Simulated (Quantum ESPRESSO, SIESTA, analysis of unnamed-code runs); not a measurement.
# Where O_i (6-fold void) puts its levels in ZrO2 (P2_1/c) (SIESTA)

Question: at which Fermi levels does O_i (6-fold void) in ZrO2 (P2_1/c) change its charge? Model: a cell of 96 host atoms with 1 O put in.

Method: SIESTA numerical-orbital DFT, PBEsol, DZP basis, PseudoDojo 0.4.1 potentials converted to PSML; charged supercells in a uniform background, point-charge correction with alignment at far sites; the defect is named by its starting site, which the atom put in leaves on relaxing, at some charges or all, in SIESTA 5.4.2.

### 1. The starting structure

The cell holds 97 atoms: 32 Zr and 65 O. Cell: a = 10.318 Å, b = 10.502 Å, c = 10.601 Å, α = 90.0°, β = 99.5°, γ = 90.0°. It derives from ZrO2 (space group P2_1/c). Nearest the centre at fractional (0.042, 0.491, 0.255): O97 at 0.00 Å, O29 at 1.96 Å, O60 at 2.01 Å, Zr28 at 2.04 Å, O30 at 2.12 Å, O59 at 2.13 Å, O8 at 2.24 Å, Zr49 at 2.58 Å.

The host's dielectric constants go in as inputs: principal values (4.97, 5.42, 5.43) for the electrons alone, principal values (16.75, 21.22, 23.28) with the ions, from a response run on this crystal (DFPT, PBEsol, Quantum ESPRESSO) at that run's own cell.

The cell's shortest repeat is 10.3 Å.

The primitive cell was relaxed at this level beforehand, to 141.63 Å³.

The defect-free supercell was relaxed beforehand, from displaced atoms: they ended at most 0.01 Å from the sites they started about, so the symmetric structure holds.

### 2. Band edges

Levels are counted from the valence top, which comes from the unit cell, dense mesh; the energy of the host comes from the defect-free supercell at the defects' own k-points, so that the host's part of the sampling error cancels.

host.fdf

```
SystemName                      ZrO2
SystemLabel                     host
NumberOfSpecies                 2
NumberOfAtoms                   12
%block ChemicalSpeciesLabel
  1   40 Zr
  2    8 O
%endblock ChemicalSpeciesLabel
LatticeConstant                 1.0 Ang
%block LatticeVectors
     5.159161000    -0.000001000     0.000524000
    -0.000001000     5.251008000     0.000002000
    -0.874208000     0.000002000     5.227891000
%endblock LatticeVectors
AtomicCoordinatesFormat         Fractional
%block AtomicCoordinatesAndAtomicSpecies
     0.722101366     0.957508947     0.790158920  1
     0.722102136     0.542493202     0.290158217  1
     0.277897476     0.457506989     0.709841783  1
     0.277896987     0.042493529     0.209841655  1
     0.074768961     0.154814734     0.834546189  2
     0.074769196     0.345186563     0.334546212  2
     0.552396510     0.258023130     0.017318844  2
     0.447602959     0.758023123     0.482681437  2
     0.552396298     0.241977448     0.517318754  2
     0.447602941     0.741977442     0.982681347  2
     0.925230578     0.654814389     0.665453597  2
     0.925230231     0.845186218     0.165453620  2
%endblock AtomicCoordinatesAndAtomicSpecies
%block kgrid.MonkhorstPack
    6   0   0  0.00
    0   6   0  0.00
    0   0   6  0.00
%endblock kgrid.MonkhorstPack
XC.Functional                   GGA
XC.Authors                      PBEsol
PAO.BasisSize                   DZP
PAO.EnergyShift                 0.005 Ry
Mesh.Cutoff                     300 Ry
OccupationFunction              FD
ElectronicTemperature           0.01 eV
MaxSCFIterations                150
SCF.MustConverge                true
SCF.Mixer.Method                Pulay
SCF.Mixer.Weight                0.2
SCF.Mixer.History               10
SCF.DM.Tolerance                1.0e-4
SCF.H.Tolerance                 1.0e-3 eV
WriteForces                     true
Charge.Mulliken                 end
```

Command:

```console
OMP_NUM_THREADS=1 siesta host.fdf > host.out
```

What it wrote:

```text
Version         : 5.4.2

                           ***********************
                           *  WELCOME TO SIESTA  *
                           ***********************

[...]
reinit: Reading from file host.fdf

reinit: -----------------------------------------------------------------------
reinit: System Name: ZrO2
reinit: -----------------------------------------------------------------------
reinit: System Label: host
reinit: -----------------------------------------------------------------------

initatom: Reading input for the pseudopotentials and atomic orbitals ----------
Species number:   1 Atomic number:   40 Label: Zr
Species number:   2 Atomic number:    8 Label: O

[... pseudopotential checks and orbital generation ...]

prinput: Basis input

PAO.BasisType split

%block ChemicalSpeciesLabel
    1   40 Zr                      # Species index, atomic number, species label
    2    8 O                       # Species index, atomic number, species label
%endblock ChemicalSpeciesLabel

%block PAO.Basis                 # Define Basis set
# WARNING: This information might be incomplete!
[...]
siesta:       Hartree =    1640.907803
siesta:         Exch. =   -1834.687197
siesta:         Corr. =    -150.935496
siesta:   Exch.-corr. =   -1985.622693
siesta:  Ion-electron =   -7472.853364
siesta:       Ion-ion =   -5272.724637
siesta:         Total =   -9115.595421
siesta:         Fermi =      -5.909831
[...]
siesta: Stress tensor (static) (eV/Ang**3):
siesta:     0.000509   -0.000001   -0.000307
siesta:    -0.000001   -0.000001    0.000001
siesta:    -0.000307    0.000001    0.000420
[...]
siesta: Cell volume =        141.630132 Ang**3
[...]
siesta: Pressure (static):
siesta:                Solid            Molecule  Units
siesta:          -0.00000337         -0.00000337  Ry/Bohr**3
siesta:          -0.00030923         -0.00030972  eV/Ang**3
siesta:          -0.49543609         -0.49623098  kBar
[...]
mulliken: Qtot =       96.000

Mulliken Atomic Populations:
Atom #   charge [q] valence [e]  Species
     1     1.522189   10.477811  Zr
     2     1.522188   10.477812  Zr
     3     1.522188   10.477812  Zr
     4     1.522189   10.477811  Zr
     5    -0.706520    6.706520  O
     6    -0.706519    6.706519  O
     7    -0.815670    6.815670  O
[...]
11    -0.706520    6.706520  O
    12    -0.706519    6.706519  O
 Total     0.000000

Job completed
```

Run time: 96 s. Hardware: 1 MPI rank of Arm Neoverse V2, shared host; peak memory 0.35 GiB.

The gap at this level is 3.29 eV.

Test of the sampling: at one point at (¼, ¼, ¼) the host's energy lies under 1 meV an atom below its value on the primitive cell's dense mesh, close enough for the relaxations.

### 3. Relaxing each charge state

Each state starts from the atoms near the defect displaced at random, so that no symmetry of the ideal site is imposed. An odd electron count needs spin polarisation, and the total moment is held fixed to keep the state apart from its neighbours in spin. Charge 0 is shown in full.

defect.fdf

```
SystemName                      Zr32O65
SystemLabel                     defect
NumberOfSpecies                 2
NumberOfAtoms                   97
%block ChemicalSpeciesLabel
  1   40 Zr
  2    8 O
%endblock ChemicalSpeciesLabel
LatticeConstant                 1.0 Ang
%block LatticeVectors
    10.318322000    -0.000002000     0.001048000
    -0.000002000    10.502016000     0.000004000
    -1.748416000     0.000004000    10.455782000
%endblock LatticeVectors
AtomicCoordinatesFormat         Fractional
%block AtomicCoordinatesAndAtomicSpecies
     0.365268450     0.476439441     0.394987789  1
     0.360077477     0.270688441     0.149512739  1
     0.138426054     0.225472095     0.358217357  1
[... 1 atom line left out ...]
     0.037384481     0.077407367     0.417273095  2
     0.034981089     0.168458307     0.166511573  2
[... 1 atom line left out ...]
     0.223536066     0.383717826     0.241964131  2
     0.276198149     0.120988724     0.258659377  2
     0.226541340     0.373138428     0.488495156  2
     0.462615289     0.327407194     0.332726798  2
     0.462615115     0.422593109     0.082726810  2
[... 6 atom lines left out ...]
     0.276198255     0.129011565     0.508659422  2
[... 2 atom lines left out ...]
     0.220712215     0.371615309     0.994459576  2
[... 3 atom lines left out ...]
     0.361051068     0.771246601     0.145079109  1
     0.136459101     0.732032216     0.352075456  1
     0.143279674     0.522326880     0.103663369  1
     0.034798834     0.578784504     0.420629586  2
     0.033653261     0.670319845     0.168758075  2
     0.273512115     0.629318324     0.012165921  2
     0.228122693     0.881128822     0.242831831  2
     0.272947348     0.623279133     0.260850335  2
     0.223801471     0.870988721     0.491340674  2
[... 5 atom lines left out ...]
     0.142926938     0.523952180     0.606248120  1
     0.033998321     0.575863029     0.913674100  2
     0.037384598     0.672593282     0.667273106  2
     0.278641377     0.632894223     0.507655041  2
[... 5 atom lines left out ...]
     0.858830617     0.482206783     0.392272493  1
     0.864086709     0.267504430     0.145470625  1
[... 5 atom lines left out ...]
     0.719531598     0.379339097     0.242965918  2
     0.776198149     0.120988724     0.258659377  2
     0.723801471     0.370988721     0.491340674  2
     0.963290791     0.331991839     0.333929198  2
     0.963245410     0.417973561     0.081860457  2
     0.858937552     0.482720818     0.893100061  1
[... 8 atom lines left out ...]
     0.727192237     0.368282822     0.993997388  2
     0.962615289     0.327407194     0.832726798  2
     0.966550785     0.420931996     0.585652131  2
[... 1 atom line left out ...]
     0.863657721     0.767697416     0.147400187  1
     0.638948738     0.728753494     0.354920891  1
     0.638995192     0.523936831     0.108819572  1
[... 2 atom lines left out ...]
     0.773515416     0.627410012     0.011847688  2
[... 1 atom line left out ...]
     0.780179149     0.618201032     0.259409520  2
[... 1 atom line left out ...]
     0.967406079     0.828145066     0.334242522  2
     0.962615115     0.922593109     0.082726810  2
[... 6 atom lines left out ...]
     0.772141779     0.631126888     0.509648346  2
[... 5 atom lines left out ...]
     0.041340462     0.487572751     0.251339091  2
%endblock AtomicCoordinatesAndAtomicSpecies
%block kgrid.MonkhorstPack
    1   0   0  0.25
    0   1   0  0.25
    0   0   1  0.25
%endblock kgrid.MonkhorstPack
XC.Functional                   GGA
XC.Authors                      PBEsol
PAO.BasisSize                   DZP
PAO.EnergyShift                 0.005 Ry
Mesh.Cutoff                     300 Ry
Spin                            polarized
%block DM.InitSpin
    28   0.400
    29   0.400
    30   0.400
    60   0.400
    97   0.400
%endblock DM.InitSpin
Spin.Fix                        true
Spin.Total                      2.0
OccupationFunction              FD
ElectronicTemperature           0.01 eV
MaxSCFIterations                150
SCF.MustConverge                true
SCF.Mixer.Method                Pulay
SCF.Mixer.Weight                0.1
SCF.Mixer.History               10
SCF.DM.Tolerance                3.0e-4
SCF.H.Tolerance                 3.0e-3 eV
WriteForces                     true
Charge.Mulliken                 end
SaveRho                         true
SaveElectrostaticPotential      true
Charge.Hirshfeld                end
Charge.Voronoi                  end
MD.TypeOfRun                    Broyden
MD.Steps                        90
MD.MaxForceTol                  0.04 eV/Ang
MD.MaxDispl                     0.15 Ang
WriteCoorStep                   true
AtomCoorFormatOut               Fractional
```

Command:

```console
OMP_NUM_THREADS=1 siesta defect.fdf > defect.out
```

What it wrote:

```text
Version         : 5.4.2

                           ***********************
                           *  WELCOME TO SIESTA  *
                           ***********************

[...]
reinit: Reading from file defect.fdf

reinit: -----------------------------------------------------------------------
reinit: System Name: Zr32O65
reinit: -----------------------------------------------------------------------
reinit: System Label: defect
reinit: -----------------------------------------------------------------------

[...]
initatom: Reading input for the pseudopotentials and atomic orbitals ----------
Species number:   1 Atomic number:   40 Label: Zr
Species number:   2 Atomic number:    8 Label: O

[... pseudopotential checks and orbital generation ...]

prinput: Basis input

PAO.BasisType split

%block ChemicalSpeciesLabel
    1   40 Zr                      # Species index, atomic number, species label
    2    8 O                       # Species index, atomic number, species label
%endblock ChemicalSpeciesLabel

%block PAO.Basis                 # Define Basis set
# WARNING: This information might be incomplete!
Zr                    5                    # Species label, number of l-shells
 n=4   0   1                         # n, l, Nzeta
   3.360
   1.000
 n=5   0   2                         # n, l, Nzeta
   8.496      6.198
   1.000      1.000
 n=4   1   1                         # n, l, Nzeta
   3.882
   1.000
 n=5   1   1                         # n, l, Nzeta
   8.496
   1.000
 n=4   2   2                         # n, l, Nzeta
   6.844      4.603
[...]
O                     2                    # Species label, number of l-shells
 n=2   0   2                         # n, l, Nzeta
[...]
n=2   1   2 P   1                   # n, l, Nzeta, Polarization, NzetaPol
[...]
%endblock PAO.Basis

prinput: ----------------------------------------------------------------------

coor:   Atomic-coordinates input format  =     Fractional

[...]
siesta: System type = bulk

initatomlists: Number of atoms, orbitals, and projectors:     97  1453  1421

[... echo of the settings ...]

siesta: k-grid: Number of k-points = 1
siesta: k-points from Monkhorst-Pack grid
siesta: k-cutoff (effective) =     5.159 Ang
siesta: k-point supercell and displacements
siesta: k-grid:     1     0     0      0.250
siesta: k-grid:     0     1     0      0.250
siesta: k-grid:     0     0     1      0.250

diag: Algorithm                                     = D&C
diag: Absolute tolerance                            =  0.100E-15
diag: Orthogonalization factor                      =  0.100E-05

superc: Internal auxiliary supercell:     3 x     3 x     3  =      27
superc: Number of atoms, orbitals, and projectors:   2619  39231  38367

                     ====================================
[...]
scf:    5   -73368.786040   -73368.786036   -73368.786036  0.000060 -7.183922 -7.188760  0.001631
     spin moment: {S} , |S| = {        0.0        0.0    2.00000 }     2.00000

SCF Convergence by DM+H criterion
[...]
SCF cycle converged after 5 iterations

[...]
siesta: E_KS(eV) =           -73368.7860

siesta: Atomic forces (eV/Ang):
     1   -0.012673    0.004538    0.011304
     2    0.005525    0.002666    0.004292
     3    0.004686    0.001096    0.012486
[...]
96    0.014945   -0.027488   -0.012292
    97   -0.022954    0.028399   -0.030375
   Tot   -0.019735   -0.000203    0.008910
   Max    0.033897
   Res    0.009310    sqrt( Sum f_i^2 / 3N )
   Max    0.033897    constrained

Stress tensor Voigt[x,y,z,yz,xz,xy] (kbar):       -3.62       -7.20       -4.51       -1.18       -4.45        2.61
[...]
outcoor: Relaxed atomic coordinates (fractional):
    0.36186334    0.47772595    0.39469446   1       1  Zr
    0.36288854    0.26988886    0.14481912   1       2  Zr
    0.14084673    0.22756909    0.35583252   1       3  Zr
[...]
0.04069856    0.07338195    0.41685460   2       5  O
    0.03842394    0.17224944    0.16899170   2       6  O
    0.27618690    0.12870202    0.00838291   2       7  O
[...]
0.63897919    0.72816825    0.85471085   1      87  Zr
    0.63919784    0.52118774    0.60355514   1      88  Zr
[...]
0.96313795    0.92234422    0.58355309   2      96  O
    0.00731866    0.50165333    0.25786994   2      97  O

[...]
siesta: Final energy (eV):
siesta:  Band Struct. =  -17175.363113
siesta:       Kinetic =   32092.531559
siesta:       Hartree =   13076.310783
[...]
siesta:         Exch. =  -14780.264409
siesta:         Corr. =   -1215.729405
[...]
siesta:   Exch.-corr. =  -15995.993814
siesta:  Ion-electron =  -59947.100182
siesta:       Ion-ion =  -42594.534383
[...]
siesta:         Total =  -73368.786036
siesta:      Fermi_up =      -7.183922
siesta:      Fermi_dn =      -7.188760

siesta: Stress tensor (static) (eV/Ang**3):
siesta:    -0.002258    0.001627   -0.002778
siesta:     0.001627   -0.004496   -0.000736
siesta:    -0.002778   -0.000736   -0.002818

siesta: Cell volume =       1133.041059 Ang**3

siesta: Pressure (static):
siesta:                Solid            Molecule  Units
siesta:           0.00003475          0.00003238  Ry/Bohr**3
siesta:           0.00319041          0.00297269  eV/Ang**3
siesta:           5.11160388          4.76276916  kBar

[...]
mulliken: Qtot =      388.000

[...]
mulliken: Qtot =      386.000

Mulliken Atomic Populations:
Atom #   charge [q] valence [e]      Sz [e]  Species
     1     1.518400   10.481600   -0.000300  Zr
     2     1.526513   10.473487    0.000056  Zr
     3     1.507569   10.492431   -0.011582  Zr
[...]
5    -0.701485    6.701485    0.014714  O
     6    -0.705035    6.705035    0.005274  O
     7    -0.816588    6.816588    0.000097  O
[...]
87     1.522724   10.477276   -0.000205  Zr
    88     1.518731   10.481269    0.000175  Zr
[...]
96    -0.708103    6.708103    0.000555  O
    97    -0.252577    6.252577    1.157104  O
 Total    -0.000000                2.000000

[...]
Job completed
```

The job ended after 2.1 h (1 MPI rank; peak memory 2 GiB).

The steps and moves of this run count from the displaced start.

Relaxation path:

```
step  energy less that of the first step (eV)  largest force (eV/Å)
   0                                   0.0000                2.7974
   1                                  -0.9188                2.1659
   2                                  -1.3763                1.6724
   3                                  -1.7351                1.1261
   4                                  -1.9335                0.6528
   5                                  -2.0373                0.4139
   6                                  -2.0809                0.2928
   7                                  -2.1110                0.1740
   8                                  -2.1257                0.1039
   9                                  -2.1360                0.0759
  10                                  -2.1415                0.0565
  11                                  -2.1453                0.0475
```

The atoms that moved most (Å):

```
atom      dx      dy      dz  length
 O97  -0.362   0.148   0.068   0.397
 O29  -0.092   0.246   0.190   0.324
 O59  -0.086  -0.218   0.098   0.254
 O30   0.118   0.177  -0.115   0.242
 O60   0.067  -0.134  -0.143   0.207
  O8   0.062  -0.098  -0.005   0.116
Zr28  -0.079  -0.054   0.043   0.104
 O81  -0.075   0.064  -0.006   0.099
```

Neighbours of O97 at the end:

```
atom  distance (Å)
 O29         2.168
Zr49         2.228
 O60         2.228
Zr28         2.243
 O30         2.278
 O59         2.291
  O8         2.684
 O81         2.743
```

Energies on the run's own zero. States near gap, by row:

```
spin  k  band  energy (eV)  filled by count
  up  0   384       -8.104                1
  up  0   385       -8.016                1
  up  0   386       -7.914                1
  up  0   387       -7.802                1
  up  0   388       -7.663                1
  up  0   389       -4.333                0
  up  0   390       -4.241                0
  up  0   391       -4.129                0
  up  0   392       -4.016                0
down  0   382       -8.181                1
down  0   383       -8.146                1
down  0   384       -8.058                1
down  0   385       -7.921                1
down  0   386       -7.899                1
down  0   387       -6.583                0
down  0   388       -6.216                0
down  0   389       -4.332                0
down  0   390       -4.238                0
```

(Part 1 of 2 ends here.)

[Logs are printed without paths, hosts, clocks, repeated set-up lines and the standing remarks that a program may print on its own settings, such as how far it seeks lower states.]

[Hosts, paths, dates, database ids (printed as entryN), source tags and the programs' standing remarks are cut or masked in the printed files.]

[For some hosts the program warned that the k-mesh of the response run may be too coarse for force constants and the static dielectric constant; such warnings are not shown here.]

[Charge tables in the logs are Mulliken or Hirshfeld populations, whose sizes and signs can differ; where basis functions stand at a vacancy, SIESTA counts their charge against the missing atom's valence.]

[In relaxation paths of CP2K, step 0 can be the structure after the first move, since the trajectory file begins there, and the last row can be the final structure solved once more.]

[This study's Quantum ESPRESSO runs used version 7.5.]
